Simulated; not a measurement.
# The substitutional impurity Cu_Sr in SrO (Fm-3m) at charge −1, part 2 of 2

One charge state (−1) of a substitutional impurity in SrO (Fm-3m), run in a cell of 54 host atoms with 1 Sr taken out and 1 Cu put in.

Plane-wave PAW DFT, r2SCAN; relaxation and single points of a defect supercell at fixed charge in a uniform background.

So far: Set-up; Relaxation, r2SCAN.

## Step 3: Levels and charges at this geometry

Level of this step: plane-wave PAW DFT, r2SCAN; single point of a charged defect supercell on the structure relaxed with r2SCAN; PAW set soft_1.

The relaxed structure is kept and the sampling changed to a 2×2×2 shifted mesh. This run also reports how far each state near the gap is spread.

The sampling is now a 2×2×2 shifted mesh.

File qm1.point/input.yaml:

```yaml
crystal:
  checkpoint: "../qm1.relax.run"
  host: checkpoint
total_charge: -1
basis:
  ecutwfc: 500
  xc_grid: 2
hamiltonian:
  xc: r2scan
  pseudopotentials: { kind: paw, paw: { folder: soft_1 } }
kpoints:
  mp_grid: { grid: [2, 2, 2], shift: [0.5, 0.5, 0.5] }
scf:
  occupations: { method: fermi_dirac, width: 0.01 }
  max_iter: 60
output:
  forces: true
  eigenvalues: true
  charged_corrections:
    epsilon: 3.86
    static_epsilon: 21.43
    defect_position: [0.5, 0.5, 0.5]
  eigenstates: { localisation: true }
  populations: true
  band_densities: [{ bands: [v1, v1] }, { bands: [c1, c1] }]
  write_density: true
  write_potential: true
  volumetric_format: npy
checkpoint:
  read: "../qm1.relax.run"
  write: "../qm1.point.run"
  compress: false
  write_wavefunctions: false
  write_every: 100000
```

Launch:

```sh
$ dft run input.yaml --threads 4 --pin off --max-ram 15073MiB --backend cpu --events-out ev --progress --plain --runs-dir out
```

Numbers of over 12 decimals in the logs are rounded to 6 here.

Output:

```text
[...]
crystal.checkpoint: the structure is that of <dir>, a `relax` run, at its step 12: its result, under r2scan at a charge of -1 e; 54 atoms read, 0 with a starting moment; crystal.structure_sha256 for this input is
[...]
Crystal: 54 atoms, lattice volume = 927.516 Å³
Basis set: ecut = 500 eV, 23505 PW (Γ), exchange–correlation on 160×160×160 points (8 copies of the dense FFT grid, shifted against one another)
Bands: 275, of which v1, the nominal top of the filled ones, is band 221 counted from 1 (220 counted from 0)
Symmetry: 1 space group operations
[...]
k-points: 4 of 8 (time reversal used)
[...]
Stability of the state it starts from, as read at its close in the unpolarized treatment: not read negative (Ritz values of 1 − χ₀K, real part plus size of imaginary part, from 0.92 to 1.2, by its mixing steps under no symmetry)
[...]
SCF iter   1: F=—  HF=-114492.551140 eV  |F-HF|=—  |Δ(HF+E_count)|=         —  Δρ=5.55e-4  dr2=2.93e-3  dr2_τ=1.54e-4  ethr=2.68e-7  ⟨swp⟩=10.5  Hψ=10338  notcnv=0  defer=13
eigensolver tolerance schedule calibrated: the retry pair's looser diagonalisation under-reported the residual by θ = 0.59 (0.15/decade); [...]
[...]
SCF iter   2: F=—  HF=-114492.550535 eV  |F-HF|=—  |Δ(HF+E_count)|=   6.05e-4  Δρ=2.71e-4  dr2=3.15e-4  dr2_τ=1.15e-4  ethr=2.68e-7  ⟨swp⟩=2.0  Hψ=2012  notcnv=0  defer=12
[...]
SCF iter   7: F=-114492.552210 eV  HF=-114492.552210 eV  |F-HF|=2.20e-8  |Δ(HF+E_count)|=   1.86e-9  Δρ=1.93e-6  dr2=3.44e-8  dr2_τ=4.50e-9  ethr=1.06e-11  ⟨swp⟩=18.0  Hψ=9401  notcnv=0
SCF 1 converged in 7 iterations: F = -114492.552210 eV  dr2 = 3.44e-8
[...]
SCF converged after 7 iterations
Free energy (F): -114492.552210 eV
[...]
Internal energy: -114492.552210 eV  (E = F + TS)
E sigma→0 (E₀):  -114492.552210 eV
Fermi energy:    9.971102 eV
[...]
--- Forces (eV/Å), atoms counted from 1 ---
  atom   1  Sr    -0.00136357     0.00124907     0.00678564
  atom   2  O     -0.00264362    -0.00560513    -0.00312037
  [... 6 atoms left out ...]
  atom   9  Sr    -0.00373039    -0.00347606    -0.00160981
  [... 15 atoms left out ...]
  atom  25  Sr    -0.00722029    -0.00533252    -0.00347216
  [... 1 atom left out ...]
  atom  27  Cu     0.01330812     0.00170844     0.01195082
  [... 2 atoms left out ...]
  atom  30  O      0.00193163     0.00054804    -0.00611756
  atom  31  Sr    -0.00056912    -0.00568937     0.00209638
  [... 2 atoms left out ...]
  atom  34  O     -0.00027368    -0.00037436     0.00694095
  [... 1 atom left out ...]
  atom  36  O      0.00308661     0.00631368    -0.00236408
  [... 9 atoms left out ...]
  atom  46  O     -0.00436107     0.00184990     0.00759288
  [... 1 atom left out ...]
  atom  48  O      0.00540086     0.00523651    -0.00130968
  [... 3 atoms left out ...]
  atom  52  O     -0.00175838    -0.00245191    -0.01056009
  [... 2 atoms left out ...]
  max |Σ_I F_I| component: 2.98e-3 eV/Å
--- Charged-cell corrections in eV (Makov–Payne, q = -1.000 e, ε = 3.860 of the electrons, 21.430 with the ions) ---
[...]
E_corr1          = +0.552417  (monopole, q²α_M/2εL)
  F Makov-Payne    = n/a  (the rows are of the electrons' constant alone; dft place-levels tells what screens the charge)
[...]
--- Band table (eV) ---
[...]
[... further k-points left out ...]
--- Löwdin populations: 54 sites ---
  site symbol       q [e]
     0     Sr      8.3340
     1      O      7.3856
  [... 6 atoms left out ...]
     8     Sr      8.3308
  [... 15 atoms left out ...]
    24     Sr      8.3279
  [... 1 atom left out ...]
    26     Cu     18.4319
  [... 2 atoms left out ...]
    29      O      7.3701
    30     Sr      8.3308
  [... 2 atoms left out ...]
    33      O      7.3832
  [... 1 atom left out ...]
    35      O      7.2866
  [... 9 atoms left out ...]
    45      O      7.3831
  [... 1 atom left out ...]
    47      O      7.2865
  [... 3 atoms left out ...]
    51      O      7.3711
  [... 2 atoms left out ...]
  spilling = 0.017791 (of n_electrons = 442.000000)
--- Band densities, each state counted as filled ---
  window                                       electrons  max residual (eV)  cut levels
  bands: [v1, v1]                               2.000000             3.5e-9           0
  bands: [c1, c1]                               2.000000             1.7e-4           0
```

Elapsed: 2.4 min, on 4 threads of Arm Neoverse V1, shared host; peak memory 5.8 GiB; 9.3 min of CPU time.

Under r2SCAN at a 2×2×2 shifted mesh the largest force component on this structure is 0.02 eV/Å.

From eigenstates.tsv, first k-point; energies on the run's zero. The participation number counts the atoms that a state is spread over, of 54; bands count from 0.

| spin | band | energy (eV) | occupation | participation | largest share on | share |
| --- | --- | --- | --- | --- | --- | --- |
| both | 215 | 7.334 | 2.00 | 10.1 | O34 | 0.19 |
| both | 216 | 7.648 | 2.00 | 1.9 | Cu27 | 0.72 |
| both | 217 | 7.685 | 2.00 | 2.3 | Cu27 | 0.65 |
| both | 218 | 8.050 | 2.00 | 1.9 | Cu27 | 0.71 |
| both | 219 | 8.223 | 2.00 | 2.5 | Cu27 | 0.62 |
| both | 220 | 8.449 | 2.00 | 1.9 | Cu27 | 0.71 |
| both | 221 | 11.701 | 0.00 | 46.9 | Sr29 | 0.03 |
| both | 222 | 11.729 | 0.00 | 46.7 | Sr5 | 0.03 |
| both | 223 | 11.756 | 0.00 | 46.2 | Sr51 | 0.03 |
| both | 224 | 11.819 | 0.00 | 14.4 | Cu27 | 0.23 |
| both | 225 | 12.210 | 0.00 | 46.0 | Sr17 | 0.04 |

Under r2SCAN at the first k-point of a 2×2×2 shifted mesh, the highest filled state is spread over 2 of 54 atoms, and the lowest empty one, 3.25 eV above it, is spread over 47 of 54 atoms.

Löwdin populations of the atoms near the centre, and their excess over far atoms of the same element, which can also hold differences between inequivalent host sites (the log counts sites from 0):

| atom | distance from the centre (Å) | electrons | excess |
| --- | --- | --- | --- |
| Cu27 | 1.05 | 18.432 | - |
| O36 | 2.51 | 7.287 | -0.092 |
| O48 | 2.51 | 7.287 | -0.092 |
| O30 | 2.77 | 7.370 | -0.008 |
| O52 | 2.77 | 7.371 | -0.008 |
| O34 | 2.82 | 7.383 | 0.005 |
| O46 | 2.82 | 7.383 | 0.004 |
| Sr25 | 3.53 | 8.328 | -0.005 |

Smooth density of the highest filled band in the ac plane at fractional y = 0.500, through the centre, with atoms of Sr and Cu within 0.45 Å of it.

Ten steps, logarithmic in the rise over the least value, from '_' (0.0 Å⁻³) to '@' (3.8 Å⁻³), each cell a mean:
```
______________________________________________________________
______________________________________________________________
______________________________________________________________
______________________________________________________________
______________________________________________________________
______________________________________________________________
______________________________________________________________
__________________________..::..______________________________
__________________________..**##**::__________________________
________________________..::##@@@@==__________________________
__________________________..==**##==__________________________
________________________________..::..________________________
______________________________________________________________
______________________________________________________________
______________________________________________________________
______________________________________________________________
______________________________________________________________
______________________________________________________________
______________________________________________________________
______________________________________________________________
______________________________________________________________
______________________________________________________________
______________________________________________________________
______________________________________________________________
```
Columns run along a (10.9 Å), rows up along c (10.9 Å). Atoms in or near the plane, at fractional coordinates: Sr at (0.16, 0.17), Sr at (0.17, 0.50), Sr at (0.17, 0.83), Sr at (0.50, 0.18), Cu at (0.50, 0.60), Sr at (0.50, 0.85), Sr at (0.83, 0.17), Sr at (0.83, 0.50), Sr at (0.84, 0.83).

Smooth density of the lowest empty band in the ac plane at fractional y = 0.500, through the centre, with atoms of Sr and Cu within 0.45 Å of it.

Values in units of 1e-2 Å⁻³, 13 rows by 16 columns, each cell a mean:
```
0.2 0.2 0.3 0.2 0.2 0.2 0.4 0.4 0.3 0.4 0.4 0.4 0.3 0.2 0.3 0.3
0.4 0.5 0.2 0.3 0.3 0.3 0.4 0.3 0.3 0.5 0.4 0.5 0.5 0.2 0.4 0.3
0.3 0.4 0.2 0.2 0.4 0.4 0.4 0.5 0.4 0.5 0.3 0.3 0.4 0.2 0.5 0.4
0.3 0.2 0.2 0.3 0.2 0.3 0.3 0.2 0.3 0.5 0.3 0.2 0.2 0.3 0.4 0.4
0.3 0.3 0.2 0.2 0.2 0.1 0.2 0.6 0.5 0.2 0.3 0.3 0.3 0.2 0.2 0.3
0.3 0.5 0.3 0.3 0.2 0.1 0.1 0.6 1.3 0.2 0.3 0.4 0.4 0.3 0.2 0.2
0.2 0.3 0.2 0.1 0.2 0.1 0.0 0.0 0.1 0.1 0.1 0.2 0.3 0.1 0.4 0.3
0.3 0.3 0.3 0.3 0.4 0.3 0.1 0.0 0.0 0.0 0.1 0.1 0.2 0.3 0.4 0.4
0.3 0.3 0.2 0.2 0.2 0.3 0.3 0.1 0.1 0.1 0.1 0.1 0.2 0.2 0.2 0.3
0.4 0.5 0.4 0.2 0.2 0.2 0.3 0.4 0.2 0.2 0.2 0.2 0.2 0.3 0.2 0.3
0.3 0.5 0.1 0.3 0.4 0.3 0.4 0.3 0.1 0.4 0.3 0.4 0.3 0.1 0.4 0.3
0.3 0.3 0.3 0.4 0.6 0.4 0.4 0.3 0.4 0.4 0.2 0.2 0.3 0.3 0.3 0.3
0.2 0.2 0.2 0.3 0.3 0.4 0.4 0.3 0.3 0.4 0.3 0.2 0.2 0.2 0.2 0.2
```
Columns run along a (10.9 Å), rows up along c (10.9 Å). Atoms in or near the plane, at fractional coordinates: Sr at (0.16, 0.17), Sr at (0.17, 0.50), Sr at (0.17, 0.83), Sr at (0.50, 0.18), Cu at (0.50, 0.60), Sr at (0.50, 0.85), Sr at (0.83, 0.17), Sr at (0.83, 0.50), Sr at (0.84, 0.83).

Valence density in the ac plane at fractional y = 0.500, through the centre, with atoms of Sr and Cu within 0.45 Å of it. It is the smooth field of the valence electrons, not physical close to the nuclei.

Ten steps, logarithmic in the rise over the least value, from '0' (0 e/Å³) to '9' (49 e/Å³), each cell a mean:
```
0000000000000000000000000000000
0011110000001222100000012210000
0023332100001333320000123332000
0013333210000233332000023333200
0002333320000123332100012333310
0000233320000011221000001233210
0000011110000000000000000011100
0000000000000222100000000000000
0000000000001367520000000000000
0011210000000279951000012110000
0013332100000036752000123331000
0013333310000001221000023333200
0001333320000000000000013333210
0000123320000000000000001233210
0000001110000000000000000011100
0000000000000000000000000000000
0000000000000000000000000000000
0012210000001222100000122210000
0023332100001333320000133332000
0013333210001233331000023333200
0002333310000123332100013333210
0000123210000002221000001233210
0000001100000000000000000001000
0000000000000000000000000000000
```
Columns run along a (10.9 Å), rows up along c (10.9 Å). Atoms in or near the plane, at fractional coordinates: Sr at (0.16, 0.17), Sr at (0.17, 0.50), Sr at (0.17, 0.83), Sr at (0.50, 0.18), Cu at (0.50, 0.60), Sr at (0.50, 0.85), Sr at (0.83, 0.17), Sr at (0.83, 0.50), Sr at (0.84, 0.83).

From the caveats of place-levels on the r2SCAN run of this state at a 2×2×2 shifted mesh, each cut to its opening words:

- charge −1: it parts from the run at its places by a charge that spreads by about 1.7 Å along one vector (1.5 Å or more is wide), by its potential at epsilon 3.86, taken [...]
- charge −1: its alignment with the host at atomic sites is doubtful: the cell is too small to show whether the defect's potential has decayed: take a larger one

## Step 4: Outcome

```json
{
  "charge": "−1",
  "total moment": "none, the run has no spin polarisation",
  "energy gained in the first finished relaxation of this state as set up": "1.45 eV, from the randomly displaced start",
  "largest displacement from the ideal sites": "1.05 Å",
  "neighbours of Cu27": "O 1.93, O 1.93, Sr 2.76, O 2.96, O 2.98, Sr 3.22, Sr 3.22, Sr 3.23, Sr 3.23 Å",
  "move of Cu27 off its site": "1.05 Å",
  "highest filled state at the first k-point": "spread over 2 of 54 atoms",
  "lowest empty state at the first k-point": "3.25 eV above it, spread over 47 of 54 atoms"
}
```

What this shows: At charge −1 the cell relaxes by 1.45 eV from its start (a figure that depends in part on that start) in its first finished relaxation; after the last one (r2SCAN) atoms stand up to 1.05 Å from the ideal sites; at the first k-point the highest filled state is spread over 2 of 54 atoms and the lowest empty one lies 3.25 eV above it. place-levels (r2SCAN) holds charge −1 at 0 μB, and puts (0/−1) at 1.13 eV above the valence top, with a gap of 3.80 eV. The energy fell by 1.449 eV from the randomly displaced start; against the sites as typed, Cu27 ends farthest off, by 1.05 Å, once the mean shift is taken out. Cu27 ends 1.05 Å from where it was put, so the defect's name tells the start alone. Against a neutral run at the same places, place-levels reads the difference in charge as wide (1.72 Å where it is widest against the cell, wide from 1.55 Å); the carrier so read can be that of either run. Limits: r2SCAN makes the gap too small and tends to spread out bound carriers.

[Logs are printed without paths, hosts, clocks, repeated set-up lines and the standing remarks that a program may print on its own settings, such as how far it seeks lower states.]

[Hosts, paths, dates, database ids (printed as entryN), source tags and the programs' standing remarks are cut or masked in the printed files.]

[A defect's name tells the site on which it was built; relaxed atoms can leave that site.]

[For some hosts the program warned that the k-mesh of the response run may be too coarse for force constants and the static dielectric constant; such warnings are not shown here.]
